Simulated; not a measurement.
**CuF2: which magnetic order is lowest**

Aim: find out whether CuF2 carries moments, and which collinear order costs least.

Main program and level: unnamed code; LDA with U = 6 eV on Cu d; plane-wave spin-polarised DFT, collinear, default PAW files, self-consistent single point.

## (1) Set-up

It takes space group P2_1/c (No. 14, monoclinic). The conventional cell has a = 3.320 Å, b = 4.540 Å, c = 5.343 Å, α = 90.00°, β = 121.44°, γ = 90.00°. Cu has 6 F at 1.91 to 2.31 Å nearest. F has 3 Cu at 1.91 to 2.31 Å nearest. Farther neighbours and most contacts between anions are not listed.

## (2) Start 1: ferro ++

The first start has every moment pointing the same way.

The input, input.yaml:

```yaml
crystal:
  lattice:
    - [3.32, 0.0, 0.0]
    - [0.0, 4.54, 0.0]
    - [-2.7868682953, 0.0, 4.5589330534]
  atoms:
    - { symbol: Cu, position: [0.0, 0.0, 0.0], spin: 1.0 }
    - { symbol: Cu, position: [0.0, 0.5, 0.5], spin: 1.0 }
    - { symbol: F, position: [0.256, 0.3, 0.3] }
    - { symbol: F, position: [0.744, 0.8, 0.2] }
    - { symbol: F, position: [0.744, 0.7, 0.7] }
    - { symbol: F, position: [0.256, 0.2, 0.8] }
magnetization:
  spin_polarized: true
kpoints:
  mp_grid: { grid: [10, 6, 6] }
hamiltonian:
  xc: lda
  hubbard:
    sites: [{ species: Cu, l: d, u_eff: 6.0 }]
    projectors: ortho-atomic
scf:
  occupations: { method: fermi_dirac, width: 0.05 }
checkpoint:
  write: ground.run
  compress: false
  write_wavefunctions: false
  write_every: 100000
```

Run with:

```console
$ dft run input.yaml --threads 4 --pin off --max-ram 8192MiB --backend cpu --events-out ev --progress --plain --runs-dir out
```

Numbers of over 12 decimals in the logs are rounded to 6 here.

What it wrote:

```text
Engine: dft, x86_64-unknown-linux-gnu
Pseudopotentials: kind: paw
Pseudopotential: Cu, paw, valence charge 19, recommended cutoff 420 eV (normal), Cu.paw
Pseudopotential: F, paw, valence charge 7, recommended cutoff 420 eV (normal), F.paw
Functional definition: SPW92
  exchange = slater_x
  correlation = pw_c
Crystal: 6 atoms, lattice volume = 68.716 Å³
Basis set: ecut = 420 eV, 1353 PW (Γ)
Bands: 41, of which v1, the nominal top of the filled ones, is band 33 counted from 1 (32 counted from 0)
Symmetry: 4 space group operations
Space group: P21/c (ITA 14), of the structure as read, at distance tolerance 4.1e-5 Å
Magnetic group: BNS 14.75 (UNI 82), of the structure as read, at distance tolerance 4.1e-5 Å
k-points: 128 of 360
Non-local potential: Cu, projectors of the file, l = 0: 3, l = 1: 2, l = 2: 3, l = 3: 1
Non-local potential: F, projectors of the file, l = 0: 2, l = 1: 2, l = 2: 1
PAW form: soft (Blöchl's): semilocal exchange-correlation on the pseudo side does not see the compensation charge
PAW frozen core: Cu, regenerated for the run's functional, and the local potential with it (the file was generated under x = pbe(κ = 0.804, μ = 0.219515), c = pbe(β = 0.066725))
PAW frozen core: F, regenerated for the run's functional, and the local potential with it (the file was generated under x = pbe(κ = 0.804, μ = 0.219515), c = pbe(β = 0.066725))
PAW one-centre angular grid: Cu, 590 points (default); XC on 64 Gauss nodes
PAW one-centre angular grid: F, 110 points (default); XC on 64 Gauss nodes
Initial density: superposition of atomic densities (chi_scale 0.1, normalization cell, long waves kept (reshape's long-wave potential 0.01 eV rms))
Starting moments: Σ|m| = 2 μB on 2 of 6 sites
Initial wavefunctions: pseudopotential atomic-orbital guess
Functional: x = slater, c = lda
SCF iter   1: F=—  HF=-16290.449029 eV  |F-HF|=—  |Δ(HF+E_count)|=         —  Δρ=2.12e-1 (↑8.94e-2 ↓2.12e-1)  dr2=4.20e1  dr2_m=4.13e0  M=0.358 μB ∫|m|=0.378 μB  β_m=0.30  ethr=3.10e-3  ⟨swp⟩=5.8  Hψ=39153  notcnv=0  defer=16
preconditioner: auto → Kerker (q_TF=auto, 2.710 Å⁻¹)  [metal: Δε(μ)=0.007 eV  Ē_g=17.131 eV  σ=0.050 eV  W_gap=0.03  n_scr=22 (ndim 8)  ℏωp=31.7 eV  f_vac=0.126  D(μ)=7.81/eV (n_scr^D=108)]
spin=Collinear: Kerker preconditioning applied to the charge; magnetization (m = ρ↑ − ρ↓) channel mixes plain (no charge-response kernel on spin).
SCF iter   2: F=—  HF=-16281.476364 eV  |F-HF|=—  |Δ(HF+E_count)|=    8.97e0  Δρ=8.22e-2 (↑3.95e-2 ↓8.22e-2)  dr2=4.93e0  dr2_m=1.35e0  M=0.605 μB ∫|m|=0.626 μB  β_m=0.30  ethr=3.10e-3  ⟨swp⟩=3.0  Hψ=23477  notcnv=0  defer=683
SCF iter   3: F=—  HF=-16280.427841 eV  |F-HF|=—  |Δ(HF+E_count)|=    1.05e0  Δρ=3.29e-2 (↑3.14e-2 ↓3.29e-2)  dr2=6.30e-1  dr2_m=3.67e-1  M=0.835 μB ∫|m|=0.853 μB  β_m=0.30  ethr=3.10e-3  ⟨swp⟩=2.6  Hψ=18144  notcnv=0  defer=689
SCF iter   4: F=—  HF=-16280.688961 eV  |F-HF|=—  |Δ(HF+E_count)|=   2.61e-1  Δρ=1.56e-2 (↑1.56e-2 ↓1.35e-2)  dr2=1.23e-1  dr2_m=7.59e-2  M=1.140 μB ∫|m|=1.157 μB  β_m=1.00  ethr=9.55e-4  ⟨swp⟩=2.3  Hψ=22432  notcnv=0  defer=696
SCF iter   5: F=—  HF=-16281.124516 eV  |F-HF|=—  |Δ(HF+E_count)|=   4.36e-1  Δρ=3.06e-2 (↑1.05e-2 ↓3.06e-2)  dr2=3.44e-1  dr2_m=1.92e-1  M=1.560 μB ∫|m|=1.595 μB  β_m=1.00  ethr=1.86e-4  ⟨swp⟩=2.9  Hψ=20090  notcnv=0  defer=696
SCF iter   6: F=—  HF=-16281.357308 eV  |F-HF|=—  |Δ(HF+E_count)|=   2.33e-1  Δρ=2.61e-2 (↑9.23e-3 ↓2.61e-2)  dr2=3.28e-1  dr2_m=1.05e-1  M=1.885 μB ∫|m|=1.933 μB  β_m=1.00  ethr=1.86e-4  ⟨swp⟩=2.0  Hψ=13763  notcnv=0  defer=694
SCF iter   7: F=—  HF=-16281.562642 eV  |F-HF|=—  |Δ(HF+E_count)|=   2.05e-1  Δρ=1.03e-2 (↑5.01e-3 ↓1.03e-2)  dr2=5.56e-2  dr2_m=9.40e-3  M=1.986 μB ∫|m|=2.045 μB  β_m=1.00  ethr=1.86e-4  ⟨swp⟩=2.3  Hψ=16468  notcnv=0  defer=694
SCF iter   8: F=—  HF=-16281.775583 eV  |F-HF|=—  |Δ(HF+E_count)|=   2.13e-1  Δρ=8.03e-3 (↑2.05e-3 ↓8.03e-3)  dr2=4.59e-2  dr2_m=6.24e-3  M=2.000 μB ∫|m|=2.070 μB  β_m=0.30  ethr=8.42e-5  ⟨swp⟩=2.3  Hψ=17150  notcnv=0  defer=695
Mixer restart at iter 8: flushing history
spin-set hold released at iteration 8 (site moments contracting): the magnetisation degrees of freedom join the quasi-Newton model from the next iteration; the mixer history was flushed
SCF iter   9: F=—  HF=-16281.936879 eV  |F-HF|=—  |Δ(HF+E_count)|=   1.61e-1  Δρ=1.08e-2 (↑1.46e-3 ↓1.08e-2)  dr2=7.03e-2  dr2_m=1.52e-2  M=2.000 μB ∫|m|=2.078 μB  β_m=0.48  ethr=6.96e-5  ⟨swp⟩=1.5  Hψ=10039  notcnv=0  defer=695
[...]
SCF iter  11: F=—  HF=-16282.168988 eV  |F-HF|=—  |Δ(HF+E_count)|=   5.43e-3  Δρ=3.32e-3 (↑1.47e-3 ↓3.32e-3)  dr2=1.37e-2  dr2_m=1.61e-3  M=2.000 μB ∫|m|=2.087 μB  β_m=0.58  ethr=1.69e-5  ⟨swp⟩=2.1  Hψ=22290  notcnv=0  defer=729
SCF iter  12: F=—  HF=-16282.168037 eV  |F-HF|=—  |Δ(HF+E_count)|=   9.50e-4  Δρ=1.32e-3 (↑6.78e-4 ↓1.32e-3)  dr2=2.96e-3  dr2_m=2.40e-4  M=2.000 μB ∫|m|=2.084 μB  β_m=0.76  ethr=1.69e-5  ⟨swp⟩=2.4  Hψ=13228  notcnv=0  defer=729
SCF iter  13: F=—  HF=-16282.167745 eV  |F-HF|=—  |Δ(HF+E_count)|=   2.92e-4  Δρ=3.46e-4 (↑3.44e-4 ↓3.46e-4)  dr2=2.75e-4  dr2_m=2.14e-6  M=2.000 μB ∫|m|=2.082 μB  β_m=0.85  ethr=4.48e-6  ⟨swp⟩=2.1  Hψ=14832  notcnv=0  defer=729
SCF iter  14: F=—  HF=-16282.167712 eV  |F-HF|=—  |Δ(HF+E_count)|=   3.35e-5  Δρ=1.60e-4 (↑1.21e-4 ↓1.60e-4)  dr2=2.91e-5  dr2_m=1.93e-6  M=2.000 μB ∫|m|=2.081 μB  β_m=0.85  ethr=4.17e-7  ⟨swp⟩=2.0  Hψ=16161  notcnv=0  defer=729
SCF iter  15: F=—  HF=-16282.167715 eV  |F-HF|=—  |Δ(HF+E_count)|=   3.64e-6  Δρ=7.12e-5 (↑3.64e-5 ↓7.12e-5)  dr2=7.70e-6  dr2_m=4.29e-7  M=2.000 μB ∫|m|=2.082 μB  β_m=0.92  ethr=4.41e-8  ⟨swp⟩=2.1  Hψ=16640  notcnv=0  defer=729
SCF iter  16: F=—  HF=-16282.167721 eV  |F-HF|=—  |Δ(HF+E_count)|=   5.20e-6  Δρ=2.96e-5 (↑9.86e-6 ↓2.96e-5)  dr2=6.10e-7  dr2_m=1.08e-7  M=2.000 μB ∫|m|=2.082 μB  β_m=0.96  ethr=1.17e-8  ⟨swp⟩=2.4  Hψ=15700  notcnv=0  defer=729
SCF iter  17: F=—  HF=-16282.167722 eV  |F-HF|=—  |Δ(HF+E_count)|=   1.47e-6  Δρ=1.33e-5 (↑5.58e-6 ↓1.33e-5)  dr2=1.52e-7  dr2_m=1.83e-8  M=2.000 μB ∫|m|=2.082 μB  β_m=0.98  ethr=9.24e-10  ⟨swp⟩=2.0  Hψ=16700  notcnv=0  defer=729
SCF iter  18: F=-16282.167722 eV  HF=-16282.167722 eV  |F-HF|=1.86e-8  |Δ(HF+E_count)|=   3.25e-7  Δρ=6.20e-6 (↑2.63e-6 ↓6.20e-6)  dr2=3.12e-8  dr2_m=3.81e-9  M=2.000 μB ∫|m|=2.082 μB  ethr=1.52e-10  ⟨swp⟩=3.0  Hψ=24179  notcnv=0
SCF 1 converged in 18 iterations: F = -16282.167722 eV  dr2 = 3.12e-8
  greatest PAW one-centre occupation: 1.000 electrons in one spin orbital (limit 2), on the Cu atom at site 1 (counted from 0), in its partial waves of l = 0
Symmetry: 2 space group operations
k-points: 184 of 360
Initial density: read from a saved state, or passed on in memory by an earlier SCF of this step, an earlier step, the calling program or the single point that the run made first
Starting moments: Σ|m| = 2 μB on 2 of 6 sites; this step starts from the density that it was given
Initial wavefunctions: those read from a saved state, or passed on in memory by an earlier step or the calling program
iter 1 solved again at ethr=4.74e-11 eV; its pass at ethr=1.52e-6 eV (dr2=3.13e-8 eV) is discarded
SCF iter   1: F=—  HF=-16282.167722 eV  |F-HF|=—  |Δ(HF+E_count)|=         —  Δρ=6.21e-6 (↑2.62e-6 ↓6.21e-6)  dr2=3.13e-8  dr2_m=3.83e-9  M=2.000 μB ∫|m|=2.082 μB  ethr=4.74e-11  ⟨swp⟩=1.0  Hψ=68305  notcnv=0
preconditioner: auto → Resta (q_TF=auto, 2.710 Å⁻¹)  ε∞=4.7  [insulator: Δε(μ)=1.684 eV  Ē_g=16.440 eV  σ=0.050 eV  W_gap=1.00  n_scr=22 (ndim 8)  ℏωp=31.7 eV  f_vac=0.165  D(μ)=0.00/eV (n_scr^D=0)  ε∞_Penn≈4.7]
spin=Collinear: Resta preconditioning applied to the charge; magnetization (m = ρ↑ − ρ↓) channel mixes plain (no charge-response kernel on spin).
an SCF along what the orbitals of the run's state read of its open shells (or to have them read: on a GPU, or by another smearing), with 2 of the crystal's symmetry operations given up (184 k-points in place of 128), reached no lower state that the run goes on to. This is no proof of a minimum
SCF converged after 18 iterations
Magnetization: 2.0000 μB (34.0000 up, 32.0000 down)
Absolute magnetization: 2.0487 μB (∫|ρ↑−ρ↓|, with the PAW one-centre terms)
Spin contamination: 0.0010 ħ² per cell (⟨S²⟩ above its minimum at these occupations)
Per-site moments (μB) at R_I (Å): [(0.769834, 0.786599), (0.769834, 0.786599), (0.101983, 0.786599), (0.101983, 0.786599), (0.101983, 0.786599), (0.101983, 0.786599)]
Free energy (F): -16282.167722 eV
Harris-Foulkes:  -16282.167722 eV  (|F-HF|=1.86e-8)
Internal energy: -16282.167722 eV  (E = F + TS)
E sigma→0 (E₀):  -16282.167722 eV
Fermi energy:    5.326292 eV
--- Per-component energies (eV) ---
  E_band       = -1270.010908
  E_kinetic    = 1406.592261
  E_local      = -12611.796554  (includes V_loc(G=0)·N_el)
  E_nonlocal   = 1088.601974
  E_hartree    = 5340.210083
  E_xc         = -483.722195
  E_vxc        = -626.521163  (∫ρ·V_xc dr)
  E_hubbard    = 1.391398  (on-site DFT+U / exact-exchange correction)
  E_vhub       = -52.493760  (the Hubbard potential's part of the band-sum identity)
  E_paw        = -3927.962020  (= ΣΔE_a)
  E_vpaw       = -1154.825121  (= ΣTr[D̂ρ^β])
  E_aug_tail   = 0.008555  (compensation charges beyond the density's cutoff)
  E_ewald      = -7096.843550
  E_core_change = 1.352327  (= ΣΔE_core)
  E_smearing   = -0.000000  (= −TS)
  E_closure    = 0.000000  (closes the sum)
  Σ components = -16282.167722   (vs F -16282.167722, Δ=0.00e0)
Occupation matrices written to <dir>
```

Run time: 31 s. Hardware: 4 threads of Intel Xeon Platinum 8375C at 2.90GHz (Ice Lake), shared host; peak memory 1.9 GiB; 1.8 min of CPU time.

Site moment by atom:

```csv
atom,site moment (μB)
Cu1,0.770
Cu2,0.770
F3,0.102
F4,0.102
F5,0.102
F6,0.102
```

The run ends ferromagnetic, with moments up to 0.770 μB.

## (3) Run 2 (antiferro q=(1/2,0,1/2) +−+−)

Wavevectors q are in fractions of the reciprocal vectors of the first cell as typed.

Now an order with opposed moments, at the same cutoff and smearing.

The shells start from the occupation matrices of the lowest run so far, in the hope that the orders share one orbital state.

This order needs a doubled cell of 12 atoms.

The input, input.yaml:

```yaml
crystal:
  lattice:
    - [6.64, 0.0, 0.0]
    - [0.0, 4.54, 0.0]
    - [0.5331317047, 0.0, 4.5589330534]
  atoms:
    - { symbol: Cu, position: [0.0, 0.0, 0.0], spin: 1.0 }
    - { symbol: Cu, position: [0.5, 0.0, 0.0], spin: -1.0 }
    - { symbol: Cu, position: [0.75, 0.5, 0.5], spin: 1.0 }
    - { symbol: Cu, position: [0.25, 0.5, 0.5], spin: -1.0 }
    - { symbol: F, position: [0.978, 0.3, 0.3] }
    - { symbol: F, position: [0.478, 0.3, 0.3] }
    - { symbol: F, position: [0.272, 0.8, 0.2] }
    - { symbol: F, position: [0.772, 0.8, 0.2] }
    - { symbol: F, position: [0.022, 0.7, 0.7] }
    - { symbol: F, position: [0.522, 0.7, 0.7] }
    - { symbol: F, position: [0.728, 0.2, 0.8] }
    - { symbol: F, position: [0.228, 0.2, 0.8] }
magnetization:
  spin_polarized: true
kpoints:
  mp_grid: { grid: [4, 6, 6] }
hamiltonian:
  xc: lda
  hubbard:
    occupation_matrices:
      a0_more:
        matrix:
          - [0.9967, -0.0002, 0.0008, -0.0001, 0.0005]
          - [-0.0002, 0.9946, 0.0004, -0.0005, -0.0024]
          - [0.0008, 0.0004, 0.9944, -0.0014, 0.0006]
          - [-0.0001, -0.0005, -0.0014, 0.9968, 0.0]
          - [0.0005, -0.0024, 0.0006, 0.0, 0.9946]
      a0_less:
        matrix:
          - [0.9607, 0.0572, 0.1207, 0.0626, 0.0631]
          - [0.0572, 0.903, -0.1888, -0.0987, -0.1027]
          - [0.1207, -0.1888, 0.5976, -0.2065, -0.2064]
          - [0.0626, -0.0987, -0.2065, 0.8902, -0.1074]
          - [0.0631, -0.1027, -0.2064, -0.1074, 0.884]
      a1_more:
        matrix:
          - [0.9967, -0.0002, -0.0008, -0.0001, -0.0005]
          - [-0.0002, 0.9946, -0.0004, -0.0005, 0.0024]
          - [-0.0008, -0.0004, 0.9944, 0.0014, 0.0006]
          - [-0.0001, -0.0005, 0.0014, 0.9968, 0.0]
          - [-0.0005, 0.0024, 0.0006, 0.0, 0.9946]
      a1_less:
        matrix:
          - [0.9607, 0.0572, -0.1207, 0.0626, -0.0631]
          - [0.0572, 0.903, 0.1888, -0.0987, 0.1027]
          - [-0.1207, 0.1888, 0.5976, 0.2065, -0.2064]
          - [0.0626, -0.0987, 0.2065, 0.8902, 0.1074]
          - [-0.0631, 0.1027, -0.2064, 0.1074, 0.884]
    sites:
      - { site: 0, l: d, u_eff: 6.0, starting_ns: [{ spin: up, occupation_matrix: a0_more }, { spin: down, occupation_matrix: a0_less }] }
      - { site: 1, l: d, u_eff: 6.0, starting_ns: [{ spin: up, occupation_matrix: a0_less }, { spin: down, occupation_matrix: a0_more }] }
      - { site: 2, l: d, u_eff: 6.0, starting_ns: [{ spin: up, occupation_matrix: a1_more }, { spin: down, occupation_matrix: a1_less }] }
      - { site: 3, l: d, u_eff: 6.0, starting_ns: [{ spin: up, occupation_matrix: a1_less }, { spin: down, occupation_matrix: a1_more }] }
    projectors: ortho-atomic
scf:
  occupations: { method: fermi_dirac, width: 0.05 }
  lower_state_search: "off"
checkpoint:
  write: ground.run
  compress: false
  write_wavefunctions: false
  write_every: 100000
```

What it wrote:

```text
[...]
Crystal: 12 atoms, lattice volume = 137.432 Å³
Basis set: ecut = 420 eV, 2683 PW (Γ)
Bands: 82, of which v1, the nominal top of the filled ones, is band 66 counted from 1 (65 counted from 0)
Symmetry: 2 space group operations
[...]
k-points: 56 of 144 (time reversal used)
[...]
Starting moments: Σ|m| = 4 μB on 4 of 12 sites
Starting magnetic order: antiferromagnet; a translation exchanges its spin sublattices: spin-degenerate at every k-point
[...]
the translation (0.5, 0, 0) carries every atom to within crystal.symmetry.tolerance of an atom of its element with the starting moment reversed, but both spin channels are solved: the dense FFT box has an odd point count along it
SCF iter   1: F=—  HF=-32576.066335 eV  |F-HF|=—  |Δ(HF+E_count)|=         —  Δρ=1.45e-1 (↑1.45e-1 ↓1.45e-1)  dr2=6.84e1  dr2_m=5.79e0  M=-0.000 μB ∫|m|=1.839 μB  β_m=0.30  ethr=3.10e-3  ⟨swp⟩=5.5  Hψ=32734  notcnv=0  defer=132
[...]
SCF iter  16: F=-32564.394007 eV  HF=-32564.394007 eV  |F-HF|=7.36e-9  |Δ(HF+E_count)|=   8.14e-8  Δρ=2.78e-6 (↑2.78e-6 ↓2.54e-6)  dr2=1.83e-8  dr2_m=1.42e-9  M=-0.000 μB ∫|m|=3.892 μB  ethr=7.58e-11  ⟨swp⟩=2.0  Hψ=17187  notcnv=0
SCF 1 converged in 16 iterations: F = -32564.394007 eV  dr2 = 1.83e-8
[...]
SCF converged after 16 iterations
Magnetization: -0.0000 μB (66.0000 up, 66.0000 down)
Absolute magnetization: 3.8356 μB (∫|ρ↑−ρ↓|, with the PAW one-centre terms)
[...]
Per-site moments (μB) at R_I (Å): [(0.755027, 0.786599), (-0.755033, 0.786599), (0.755027, 0.786599), (-0.755033, 0.786599), (0.097399, 0.786599), (-0.097396, 0.786599), (-0.097396, 0.786599), (0.097399, 0.786599), (-0.00178585, 0.786599), (0.00178887, 0.786599), (-0.00178585, 0.786599), (0.00178887, 0.786599)]
Free energy (F): -32564.394007 eV
[...]
Internal energy: -32564.394007 eV  (E = F + TS)
E sigma→0 (E₀):  -32564.394007 eV
Fermi energy:    5.298753 eV
[...]
--- Specified on-site occupations, and those of the state reported ---
  electrons in the specified blocks: 36.8504 specified, 36.8694 found
  site 0 (l=d) ↓: largest change of an orbital's occupation 0.0128; electrons 4.2355 specified, 4.2438 found; spectral distance 0.0057
[...]
site 1 (l=d) ↑: largest change of an orbital's occupation 0.0128; electrons 4.2355 specified, 4.2438 found; spectral distance 0.0057
[...]
Occupation matrices written to <dir>
```

Run time: 48 s. Hardware: 4 threads; peak memory 1.3 GiB.

Site moment by atom:

```
atom  site moment (μB)
 Cu1             0.755
 Cu2            -0.755
 Cu3             0.755
 Cu4            -0.755
  F5             0.097
  F6            -0.097
  F7            -0.097
  F8             0.097
  F9            -0.002
 F10             0.002
 F11            -0.002
 F12             0.002
```

The run ends antiferromagnetic, with moments up to 0.755 μB, 4.88 meV an atom below the first run in free energy.

## (4) Run 3 (antiferro +−)

The density is converged from the given moments; the state reached depends on that start.

The shells start from the occupation matrices of the lowest run so far, in the hope that the orders share one orbital state.

The input, input.yaml:

```yaml
crystal:
  lattice:
    - [3.32, 0.0, 0.0]
    - [0.0, 4.54, 0.0]
    - [-2.7868682953, 0.0, 4.5589330534]
  atoms:
    - { symbol: Cu, position: [0.0, 0.0, 0.0], spin: 1.0 }
    - { symbol: Cu, position: [0.0, 0.5, 0.5], spin: -1.0 }
    - { symbol: F, position: [0.256, 0.3, 0.3] }
    - { symbol: F, position: [0.744, 0.8, 0.2] }
    - { symbol: F, position: [0.744, 0.7, 0.7] }
    - { symbol: F, position: [0.256, 0.2, 0.8] }
magnetization:
  spin_polarized: true
kpoints:
  mp_grid: { grid: [10, 6, 6] }
hamiltonian:
  xc: lda
  hubbard:
    occupation_matrices:
      a0_more:
        matrix:
          - [0.9964, 0.0001, 0.0012, 0.0005, 0.0005]
          - [0.0001, 0.9938, 0.0001, -0.001, -0.0029]
          - [0.0012, 0.0001, 0.9936, -0.002, 0.0009]
          - [0.0005, -0.001, -0.002, 0.9959, -0.0001]
          - [0.0005, -0.0029, 0.0009, -0.0001, 0.9939]
      a0_less:
        matrix:
          - [0.96, 0.0589, 0.121, 0.064, 0.0628]
          - [0.0589, 0.9008, -0.1902, -0.1018, -0.102]
          - [0.121, -0.1902, 0.6062, -0.2074, -0.2008]
          - [0.064, -0.1018, -0.2074, 0.8876, -0.107]
          - [0.0628, -0.102, -0.2008, -0.107, 0.8893]
      a1_more:
        matrix:
          - [0.9964, 0.0001, -0.0012, 0.0005, -0.0005]
          - [0.0001, 0.9938, -0.0001, -0.001, 0.0029]
          - [-0.0012, -0.0001, 0.9936, 0.002, 0.0009]
          - [0.0005, -0.001, 0.002, 0.9959, 0.0001]
          - [-0.0005, 0.0029, 0.0009, 0.0001, 0.9939]
      a1_less:
        matrix:
          - [0.96, 0.0589, -0.121, 0.064, -0.0628]
          - [0.0589, 0.9008, 0.1902, -0.1018, 0.102]
          - [-0.121, 0.1902, 0.6062, 0.2074, -0.2008]
          - [0.064, -0.1018, 0.2074, 0.8876, 0.107]
          - [-0.0628, 0.102, -0.2008, 0.107, 0.8893]
    sites:
      - { site: 0, l: d, u_eff: 6.0, starting_ns: [{ spin: up, occupation_matrix: a0_more }, { spin: down, occupation_matrix: a0_less }] }
      - { site: 1, l: d, u_eff: 6.0, starting_ns: [{ spin: up, occupation_matrix: a1_less }, { spin: down, occupation_matrix: a1_more }] }
    projectors: ortho-atomic
scf:
  occupations: { method: fermi_dirac, width: 0.05 }
  lower_state_search: "off"
checkpoint:
  write: ground.run
  compress: false
  write_wavefunctions: false
  write_every: 100000
```

What it wrote:

```text
[...]
Crystal: 6 atoms, lattice volume = 68.716 Å³
Basis set: ecut = 420 eV, 1353 PW (Γ)
Bands: 41, of which v1, the nominal top of the filled ones, is band 33 counted from 1 (32 counted from 0)
Symmetry: 2 space group operations
[...]
k-points: 184 of 360
[...]
Starting moments: Σ|m| = 2 μB on 2 of 6 sites
[...]
Free energy (F): -16282.221679 eV
[...]
Internal energy: -16282.221679 eV  (E = F + TS)
E sigma→0 (E₀):  -16282.221679 eV
Fermi energy:    5.392529 eV
[...]
--- Specified on-site occupations, and those of the state reported ---
  electrons in the specified blocks: 18.4350 specified, 18.4414 found
[...]
Occupation matrices written to <dir>
[key lines of the parts left out:]
SCF converged after 16 iterations
Magnetization: 0.0000 μB (33.0000 up, 33.0000 down)
```

The job ended after 34 s (4 threads; peak memory 1.1 GiB).

Site moment by atom:

```csv
atom,site moment (μB)
Cu1,0.745
Cu2,-0.745
F3,0.001
F4,-0.001
F5,0.001
F6,-0.001
```

The run ends antiferromagnetic, with moments up to 0.745 μB, 8.99 meV an atom below the first run in free energy.

[end of part 1 of 2]

[Logs and program files are shortened in this print: banners, set-up blocks, solver, clock and traceback lines can be left out without a mark of their own.]

[Logs are printed without paths, hosts, clocks, repeated set-up lines and the standing remarks that a program may print on its own settings, such as how far it seeks lower states.]

[Hosts, paths, dates, database ids (printed as entryN), source tags and the programs' standing remarks are cut or masked in the printed files.]

[Where a cell is said to come from a database of computed structures, the database is the Materials Project.]
